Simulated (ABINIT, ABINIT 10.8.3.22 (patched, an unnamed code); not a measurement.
# A GW run on LiH (Fm-3m) in ABINIT, with inputs changed

A base run on LiH (Fm-3m), then changed inputs.

Program: ABINIT 10.8.3.22 (patched build). Level of theory: PBE and many-body steps on it, plane waves. Results are calculated unless marked as measured.

Report form: the programs' logs are mostly left out.

The database entry behind the starting cell differs from later determinations by our own check (the deuteride, about 0.2 % short), so it need not match the best structure at ambient conditions.

### Step 1. Starting point

Symmetry: Fm-3m, No. 225, cubic system. The conventional cell has a = 4.074 Å, b = 4.074 Å, c = 4.074 Å, α = 90.00°, β = 90.00°, γ = 90.00°. Li has 6 H at 2.04 Å nearest. H has 6 Li at 2.04 Å nearest. Farther neighbours are not listed.

Structure file:

```cif
data_structure
_symmetry_space_group_name_H-M 'Fm-3m'
_symmetry_Int_Tables_number 225
_cell_length_a 4.0735
_cell_length_b 4.0735
_cell_length_c 4.0735
_cell_angle_alpha 90.000
_cell_angle_beta 90.000
_cell_angle_gamma 90.000
_cell_volume 67.59
loop_
_atom_site_label
_atom_site_type_symbol
_atom_site_symmetry_multiplicity
_atom_site_Wyckoff_symbol
_atom_site_fract_x
_atom_site_fract_y
_atom_site_fract_z
_atom_site_occupancy
Li1 Li 4 a 0.00000 0.00000 0.00000 1
H1 H 4 b 0.50000 0.00000 0.00000 1
```

The cell and positions come from the Crystallography Open Database and are kept as given unless a step says otherwise.

### Step 2. Screening, 6×6×6 mesh, 46 bands, screening to 141.5 eV

This step: ABINIT 10.8.3.22 (patched build); RPA screening on PBE, plane waves, norm-conserving pseudopotentials.

The RPA dielectric matrix is built and inverted for each q.

run.abi reads:

```
acell 3*1.0 Angstrom
rprim 
  -0.000000000000 2.036750000000 2.036750000000
  2.036750000000 -0.000000000000 2.036750000000
  2.036750000000 2.036750000000 -0.000000000000
ntypat 2
znucl 3 1
natom 2
typat 1 2
xred 
  0.000000000000 0.000000000000 0.000000000000
  0.500000000000 0.500000000000 0.500000000000
pp_dirpath "pseudos"
pseudos "Li.upf, H.upf"
ecut 33
ngkpt 6 6 6
nshiftk 1
shiftk 0 0 0
kptopt 1
chksymbreak 0
istwfk *1
occopt 1
irdwfk 1
optdriver 3
nband 46
ecuteps 5.2
inclvkb 2
awtr 1
symchi 1
indata_prefix "in"
outdata_prefix "out"
tmpdata_prefix "tmp"
```

Run with:

```sh
abinit run.abi > log
```

Wall time 10 s (1 MPI rank of Intel Xeon Platinum 8375C at 2.90GHz (Ice Lake), shared host); peak memory 0.16 GiB.

This step gave:

- ε∞ with local fields, on this mesh, along the program's q direction: 4.184
- the same without local fields: 4.587
- plasma frequency: 18.07 eV
- plane waves in the screening matrix: 59

Local fields lower ε∞ by 9 %.

### Step 3. Base

The self-energy is evaluated for the states that the input lists, and the levels follow from it, in one-shot runs by the linearised quasiparticle equation.

This step: G0W0 on PBE, plane waves, norm-conserving pseudopotentials.

run.abi, as its differences from that of step 2:

```diff
@@ -23,8 +23,17 @@
 irdwfk 1
-optdriver 3
+optdriver 4
 nband 46
+gwcalctyp 0
+ecutsigx 33
+symsigma 1
+nkptgw 2
+kptgw 
+  0.5000000000 0.5000000000 0.0000000000
+  0.0000000000 0.0000000000 0.0000000000
+bdgw 
+  1 5
+  1 6
 ecuteps 5.2
-inclvkb 2
-awtr 1
-symchi 1
+irdscr 1
+ppmodel 1
 indata_prefix "in"
```

Run with:

```sh
abinit run.abi > log
```

Wall time 3.7 s (1 MPI rank); peak memory 0.17 GiB.

Numbers from this step:

```
G0W0 gap on the points computed              : 4.849 eV
starting gap on the mesh                     : 3.022 eV
k of the valence top                         : 0.5, 0.5, 0
k of the conduction bottom                   : 0.5, 0.5, 0
Z at the valence top                         : 0.771
Z at the conduction bottom                   : 0.81
least direct G0W0 gap on the computed points : 4.849 eV
```

The gap on the mesh goes from 3.02 eV to 4.85 eV, a correction of +1.83 eV.

### Step 4. Scissors in G

run.abi, as its differences from that of step 3:

```diff
@@ -38,2 +38,3 @@
 ppmodel 1
+mbpt_sciss 0.5 eV
 indata_prefix "in"
```

Run with:

```sh
abinit run.abi > log
```

Wall time 3.7 s (1 MPI rank); peak memory 0.17 GiB.

Numbers from this step:

| Property | Result |
| --- | --- |
| G0W0 gap on the points computed | 4.91 eV |
| starting gap on the mesh | 3.022 eV |
| k of the valence top | 0.5, 0.5, 0 |
| k of the conduction bottom | 0.5, 0.5, 0 |
| Z at the valence top | 0.773 |
| Z at the conduction bottom | 0.811 |
| least direct G0W0 gap on the computed points | 4.91 eV |

### Step 5. More bands than the file holds

run.abi, as its differences from that of step 4:

```diff
@@ -24,3 +24,3 @@
 optdriver 4
-nband 46
+nband 330
 gwcalctyp 0
@@ -38,3 +38,2 @@
 ppmodel 1
-mbpt_sciss 0.5 eV
 indata_prefix "in"
```

Run with:

```sh
abinit run.abi > log
```

Run time: 0.77 s. Hardware: 1 MPI rank; peak memory 0.05 GiB.

The run stopped with an error after 0.77 s.

The program's words: Number of bands stored WFK file is less than required. WFK mband: 120, self-energy nband: 330

The fault put into this input: more bands than the file holds.

### Step 6. The runs together

Times are wall times on 1 MPI rank of Intel Xeon Platinum 8375C at 2.90GHz (Ice Lake), shared host, good to a factor of about two. A run's time includes the screening step that it read.

| run | mesh | bands | screening cutoff (eV) | DFT gap (eV) | gap on the mesh (eV) | direct (eV) | ε∞ used | time |
| --- | --- | --- | --- | --- | --- | --- | --- | --- |
| base | 6×6×6 | 46 | 141.5 | 3.022 | 4.849 | 4.849 | 4.18 | 14 s |
| scissors in G | 6×6×6 | 46 | 141.5 | 3.022 | 4.910 | 4.910 | 4.18 | 14 s |

### Step 7. Outcome

| Property | Result |
| --- | --- |
| base | 4.849 eV |
| scissors in G | 4.910 eV |
| known limits | not at the basis limit |

Scissors in G: +0.061 eV against base (keys changed: mbpt_sciss). Bands and cutoff are finite, so the gap is not at the basis limit. The miss can reach some tenths of an eV and take either sign; the mesh is an error of its own. In the G0W0 runs levels were corrected at 2 k points alone, so a gap called «on the mesh» is the least over those, and an edge elsewhere would be missed.

[Paths, hosts, dates, memory and timing lines, banners, echoed tables and standing remarks are left out of the program output.]

[Logs are printed without paths, hosts, clocks, repeated set-up lines and the standing remarks that a program may print on its own settings, such as how far it seeks lower states.]

[Runs of the session that timed out or met a known fault of the program may be left out.]

[Hosts, paths, dates, database ids (printed as entryN), source tags and the programs' standing remarks are cut or masked in the printed files.]

[G0W0 gaps are taken among the corrected bands and points alone; a level outside them can change the order at an edge.]

[Where the unnamed code stands beside ABINIT at settings called matched, ABINIT's density can come from a denser mesh and the files from another edition; pairs whose starting gaps differed by over 0.03 eV were left out, so agreement reads better than it is.]
